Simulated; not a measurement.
# GaP (F-43m): P_Ga, q = +1

Wanted: the geometry of P_Ga at charge +1 in GaP (F-43m), and the states that it brings. We take a cell of 54 host atoms with 1 Ga taken out and 1 P put in.

Main program and level: unnamed code; plane-wave PAW DFT, r2SCAN and HSE06; relaxation and single points of a defect supercell at fixed charge in a uniform background.

Most raw output is cut from this account.

## Step 1: The starting structure

The cell holds 54 atoms: 26 Ga and 28 P. Cell: a = 11.565 Å, b = 11.565 Å, c = 11.565 Å, α = 60.0°, β = 60.0°, γ = 60.0°. It derives from GaP (space group F-43m). Nearest the centre at fractional (0.667, 0.333, 0.667): P47 at 0.00 Å, P24 at 2.36 Å, P40 at 2.36 Å, P28 at 2.36 Å, P22 at 2.36 Å, Ga41 at 3.85 Å, Ga11 at 3.85 Å, Ga5 at 3.85 Å. The cell carries charge +1.

Structure file:

```xyz
54
Lattice="0.0000 8.1774 8.1774 8.1774 0.0000 8.1774 8.1774 8.1774 0.0000" Properties=species:S:1:pos:R:3 pbc="T T T"
Ga    0.0000    0.0000    0.0000
P     4.0887    4.0887    4.0887
Ga    2.7258    2.7258    0.0000
P     6.8145    6.8145    4.0887
Ga    5.4517    5.4517    0.0000
P     9.5404    9.5404    4.0887
Ga    2.7258    0.0000    2.7258
P     6.8145    4.0887    6.8145
Ga    5.4516    2.7258    2.7258
P     9.5403    6.8145    6.8145
Ga    8.1774    5.4517    2.7258
P    12.2662    9.5404    6.8145
Ga    5.4517    0.0000    5.4517
P     9.5404    4.0887    9.5404
Ga    8.1774    2.7258    5.4517
P    12.2662    6.8145    9.5404
Ga   10.9033    5.4517    5.4517
P    14.9920    9.5404    9.5404
Ga    0.0000    2.7258    2.7258
P     4.0887    6.8145    6.8145
Ga    2.7258    5.4516    2.7258
P     6.8145    9.5403    6.8145
Ga    5.4517    8.1774    2.7258
P     9.5404   12.2662    6.8145
Ga    2.7258    2.7258    5.4516
P     6.8145    6.8145    9.5403
Ga    5.4516    5.4516    5.4516
P     9.5403    9.5403    9.5403
Ga    8.1774    8.1774    5.4516
P    12.2662   12.2662    9.5403
Ga    5.4517    2.7258    8.1774
P     9.5404    6.8145   12.2662
Ga    8.1774    5.4516    8.1774
P    12.2662    9.5403   12.2662
Ga   10.9033    8.1774    8.1774
P    14.9920   12.2662   12.2662
Ga    0.0000    5.4517    5.4517
P     4.0887    9.5404    9.5404
Ga    2.7258    8.1774    5.4517
P     6.8145   12.2662    9.5404
Ga    5.4517   10.9033    5.4517
P     9.5404   14.9920    9.5404
Ga    2.7258    5.4517    8.1774
P     6.8145    9.5404   12.2662
Ga    5.4516    8.1774    8.1774
P     9.5403   12.2662   12.2662
P     8.1774   10.9033    8.1774
P    12.2662   14.9920   12.2662
Ga    5.4517    5.4517   10.9033
P     9.5404    9.5404   14.9920
Ga    8.1774    8.1774   10.9033
P    12.2662   12.2662   14.9920
Ga   10.9033   10.9033   10.9033
P    14.9920   14.9920   14.9920
```

The host's dielectric constants go in as inputs: 10.68 for the electrons alone, 12.72 with the ions, computed on the host (DFPT, PBEsol).

The cell's shortest repeat is 11.6 Å.

Spin is on, and the cell's moment is fixed at 1 μB.

## Step 2: Geometry, r2SCAN

Random displacements of about 0.05 Å break the site symmetry at the start, so that the relaxation can reach a distorted minimum if there is one. Forces are taken on a 2×2×2 shifted mesh. The cell holds 1 electron fewer than the neutral one, with a uniform background that keeps it neutral on the whole. The electron count is odd, so at least one spin is unpaired; this run locks the moment at 1 μB.

Input file qp1_M1.relax/input.yaml:

```yaml
crystal:
  lattice:
    - [0.0, 2.7258125, 2.7258125]
    - [2.7258125, 0.0, 2.7258125]
    - [2.7258125, 2.7258125, 0.0]
  atoms:
    - { symbol: Ga, position: [0.0, 0.0, 0.0] }
    - { symbol: P, position: [0.75, 0.75, 0.75] }
  supercell: [3, 3, 3]
  defects: [{ substitution: { at: 46, symbol: P } }]
total_charge: 1
basis:
  ecutwfc: 500
  xc_grid: 2
hamiltonian:
  xc: r2scan
  pseudopotentials: { kind: paw, paw: { folder: soft_1 } }
kpoints:
  mp_grid: { grid: [2, 2, 2], shift: [0.5, 0.5, 0.5] }
magnetization:
  spin_polarized: true
  initial_magnetization: 1
  spin_locking: { lock_magnetization: hard }
scf:
  occupations: { method: fixed }
  max_iter: 80
output:
  forces: true
  charged_corrections:
    epsilon: 10.68
    static_epsilon: 12.72
    defect_position: [0.666667, 0.333333, 0.666667]
relax:
  f_tol: 0.02
  max_steps: 60
  random_displacement: { amplitude: 0.05, seed: 1228 }
checkpoint:
  write: "../qp1_M1.relax.run"
  compress: false
  write_wavefunctions: true
  write_every: 100000
```

On the command line:

```bash
> dft run input.yaml --threads 32 --pin off --max-ram 84787MiB --backend cuda --events-out ev --progress --plain --runs-dir out --max-vram 78GiB
```

Wall time 16 s (1 × NVIDIA GB200 with 32 threads of Arm Neoverse V2, shared host); peak memory 5.1 GiB.

Step by step:

```tsv
step	energy less that of the first step (eV)	largest force component (eV/Å)
1	0.0000	1.0288
2	-0.7590	0.3702
3	-0.8543	0.0657
4	-0.8458	0.1371
5	-0.8563	0.0409
6	-0.8570	0.0117
```

Relaxation step 4 was tried and not accepted.

The atoms that moved most (Å, from the sites as typed, ahead of the random displacement, the mean shift of all atoms taken out):

```tsv
atom	dx	dy	dz	length
P22	0.040	0.039	0.039	0.068
Ga45	-0.001	-0.001	0.042	0.042
Ga29	0.042	-0.002	-0.002	0.042
Ga41	-0.001	0.042	-0.002	0.042
Ga51	-0.027	-0.016	0.014	0.035
Ga37	-0.027	0.014	-0.016	0.035
Ga9	-0.016	-0.027	0.014	0.034
Ga5	-0.016	0.014	-0.027	0.034
```

The largest force component ends at 0.0117 eV/Å, within the tolerance of 0.02 eV/Å. The energy fell by 0.86 eV, counted from the randomly displaced start.

Neighbours of P47 at the end:

```tsv
atom	distance (Å)
P22	2.309
P24	2.350
P28	2.351
P40	2.353
Ga43	3.849
Ga53	3.849
Ga11	3.850
Ga45	3.870
Ga41	3.871
Ga29	3.871
Ga51	3.876
Ga35	3.876
Ga9	3.876
Ga25	3.876
Ga5	3.876
Ga37	3.876
```

## Step 3: Single point on the relaxed structure

This run also reports how far each state near the gap is spread, and the spin density at the nuclei.

Input file qp1_M1.semi/input.yaml:

```yaml
crystal:
  checkpoint: "../qp1_M1.relax.run"
  host: checkpoint
total_charge: 1
basis:
  ecutwfc: 500
  xc_grid: 2
hamiltonian:
  xc: r2scan
  pseudopotentials: { kind: paw, paw: { folder: soft_1 } }
kpoints:
  mp_grid: { grid: [2, 2, 2], shift: [0.5, 0.5, 0.5] }
magnetization:
  spin_polarized: true
  initial_magnetization: 1
  spin_locking: { lock_magnetization: hard }
scf:
  occupations: { method: fixed }
  max_iter: 80
output:
  forces: true
  charged_corrections:
    epsilon: 10.68
    static_epsilon: 12.72
    defect_position: [0.666667, 0.333333, 0.666667]
  eigenvalues: true
  eigenstates: { localisation: true }
  efg: {}
checkpoint:
  read: "../qp1_M1.relax.run"
  write: "../qp1_M1.semi.run"
  compress: false
  write_wavefunctions: false
  write_every: 100000
```

Elapsed: 6.8 s, on 1 × NVIDIA GB200 with 32 threads; peak memory 3.3 GiB.

States next to the filling edge at the first k-point, on the run's own zero (eigenstates.tsv). The participation number counts the atoms that a state is spread over, of 54; bands count from 0.

```tsv
spin	band	energy (eV)	occupation	participation	largest share on	share
down	232	5.906	1.00	39.8	P38	0.04
down	233	5.951	1.00	42.3	P48	0.04
down	234	6.130	1.00	43.5	P32	0.03
down	235	6.130	1.00	43.5	P42	0.03
down	236	6.702	1.00	41.1	P50	0.04
down	237	6.702	1.00	41.1	P8	0.04
down	238	7.844	0.00	11.9	P47	0.15
down	239	8.691	0.00	18.1	P47	0.17
down	240	8.694	0.00	18.2	P47	0.17
down	241	8.717	0.00	16.8	P47	0.16
down	242	9.036	0.00	50.0	Ga19	0.03
up	233	5.938	1.00	41.2	P48	0.04
up	234	6.115	1.00	43.2	P32	0.04
up	235	6.115	1.00	43.2	P42	0.03
up	236	6.687	1.00	40.6	P18	0.04
up	237	6.687	1.00	40.7	P50	0.04
up	238	7.436	1.00	10.7	P47	0.16
up	239	8.536	0.00	13.9	P47	0.20
up	240	8.539	0.00	14.0	P47	0.20
up	241	8.594	0.00	12.9	P47	0.19
up	242	9.019	0.00	50.2	Ga19	0.03
up	243	9.119	0.00	45.8	P24	0.05
```

The largest moments in the atoms' spheres: P47 0.13, P40 0.09, P28 0.09, P24 0.09, P22 0.05, P2 0.01 μB.

Isotropic hyperfine couplings from the contact spin densities (Fermi contact term with core polarisation, no dipolar part), the largest:

```tsv
atom	isotope	distance from the centre (Å)	contact spin density (e/Å³)	A (MHz)
P47	31P	0.02	11.3	3043.2
P40	31P	2.35	1.40	374.9
P28	31P	2.36	1.38	371.6
P24	31P	2.36	1.38	371.5
P22	31P	2.29	0.554	148.6
P2	31P	5.94	0.325	87.1
P16	31P	5.94	0.324	87.1
P32	31P	5.94	0.324	86.9
Ga25	69Ga	3.88	0.330	52.7
Ga35	69Ga	3.88	0.330	52.5
```

## Step 4: Levels and charges at this geometry, HSE06

Exact exchange opens the gap and lessens the self-interaction that spreads bound carriers; this run is a single point, since a relaxation would cost many times more. This run also reports how far each state near the gap is spread, and the spin density at the nuclei.

qp1_M1.hybm/input.yaml, as its differences from qp1_M1.semi/input.yaml of step 3:

```diff
@@ -5,6 +5,6 @@
 basis:
-  ecutwfc: 500
+  ecutwfc: 420
   xc_grid: 2
 hamiltonian:
-  xc: r2scan
+  xc: hse06
   pseudopotentials: { kind: paw, paw: { folder: soft_1 } }
@@ -29,4 +29,3 @@
 checkpoint:
-  read: "../qp1_M1.relax.run"
-  write: "../qp1_M1.semi.run"
+  write: "../qp1_M1.hybm.run"
   compress: false
```

Run time: 44 s. Hardware: 1 × NVIDIA GB200 with 32 threads; peak memory 5.1 GiB; 5.6 min of CPU time.

Under HSE06 at a 2×2×2 shifted mesh the largest force component on this structure is 0.07 eV/Å.

Under HSE06 at the first k-point of a 2×2×2 shifted mesh, the highest filled state is spin up, spread over 11 of 54 atoms, and the lowest empty one, 0.69 eV above it, is spin down, spread over 12 of 54 atoms.

The largest moments in the atoms' spheres: P47 0.12, P40 0.09, P28 0.09, P24 0.09, P22 0.05, P2 0.01 μB.

Isotropic hyperfine couplings from the contact spin densities (Fermi contact term with core polarisation, no dipolar part), the largest:

```tsv
atom	isotope	distance from the centre (Å)	contact spin density (e/Å³)	A (MHz)
P47	31P	0.02	12.1	3234.9
P40	31P	2.35	1.24	333.7
P28	31P	2.36	1.23	330.4
P24	31P	2.36	1.23	330.3
P22	31P	2.29	0.496	133.2
```

From the caveats of place-levels on the HSE06 run of this state at a 2×2×2 shifted mesh, each cut to its opening words:

- charge +1 (1 μB): how wide its charge is, is not read beside other atoms or cores, and a band state would take no correction
- charge +1 (1 μB): its alignment with the host at atomic sites is doubtful: the mean over the far sites moves by -0.0710 eV from their farther parts to their nearer, more than [...]
- charge +1 (1 μB): flagged: stability check not made

## Step 5: Results

| Item | Value |
| --- | --- |
| charge | +1 |
| total moment | 1.00 μB, locked in the input |
| energy gained in the first finished relaxation of this state as set up | 0.86 eV, from the randomly displaced start |
| largest displacement from the ideal sites (r2SCAN) | 0.07 Å |
| neighbours of P47 (r2SCAN) | P 2.31, P 2.35, P 2.35, P 2.35, Ga 3.85, Ga 3.85, Ga 3.85, Ga 3.87, Ga 3.87, Ga 3.87, Ga 3.88, Ga 3.88, Ga 3.88, Ga 3.88 Å |
| correction by place-levels, image charge and alignment (HSE06) | 0.13 eV |
| move of P47 off its site | 0.02 Å |
| states at the filling edge (r2SCAN, 2×2×2 shifted mesh) | highest filled above lowest empty |
| largest moment in an atom's sphere (r2SCAN, 2×2×2 shifted mesh) | 0.13 μB on P47, 0.0 Å from the centre |
| highest filled state at the first k-point (HSE06, 2×2×2 shifted mesh) | spin up, spread over 11 of 54 atoms |
| lowest empty state at the first k-point (HSE06, 2×2×2 shifted mesh) | 0.69 eV above it, spin down, spread over 12 of 54 atoms |
| largest moment in an atom's sphere (HSE06, 2×2×2 shifted mesh) | 0.12 μB on P47, 0.0 Å from the centre |
| largest contact hyperfine coupling (HSE06, 2×2×2 shifted mesh) | 3235 MHz (31P, P47) |

What this shows: At charge +1 the cell relaxes by 0.86 eV from its start (a figure that depends in part on that start) in its first finished relaxation; after the last one (r2SCAN) atoms stand up to 0.07 Å from the ideal sites; at the first k-point (HSE06, 2×2×2 shifted mesh) the highest filled state is spread over 11 of 54 atoms and the lowest empty one lies 0.69 eV above it. place-levels (HSE06) holds charge +1 at 1 μB, and puts (+2/+1) at 1.02 eV and (+1/0) at 1.40 eV above the valence top, with a gap of 2.29 eV. The energy fell by 0.857 eV from the randomly displaced start; against the sites as typed, P22 ends farthest off, by 0.07 Å, once the mean shift is taken out. Under r2SCAN at a 2×2×2 shifted mesh, the highest filled level lies above the lowest empty one, over k-points or spin channels, which fixed occupations don't describe. Keep in mind (r2SCAN results): r2SCAN makes the gap too small and tends to spread out bound carriers.

[Logs are printed without paths, hosts, clocks, repeated set-up lines and the standing remarks that a program may print on its own settings, such as how far it seeks lower states.]

[Hosts, paths, dates, database ids (printed as entryN), source tags and the programs' standing remarks are cut or masked in the printed files.]

[A defect's name tells the site on which it was built; relaxed atoms can leave that site.]

[For some hosts the program warned that the k-mesh of the response run may be too coarse for force constants and the static dielectric constant; such warnings are not shown here.]
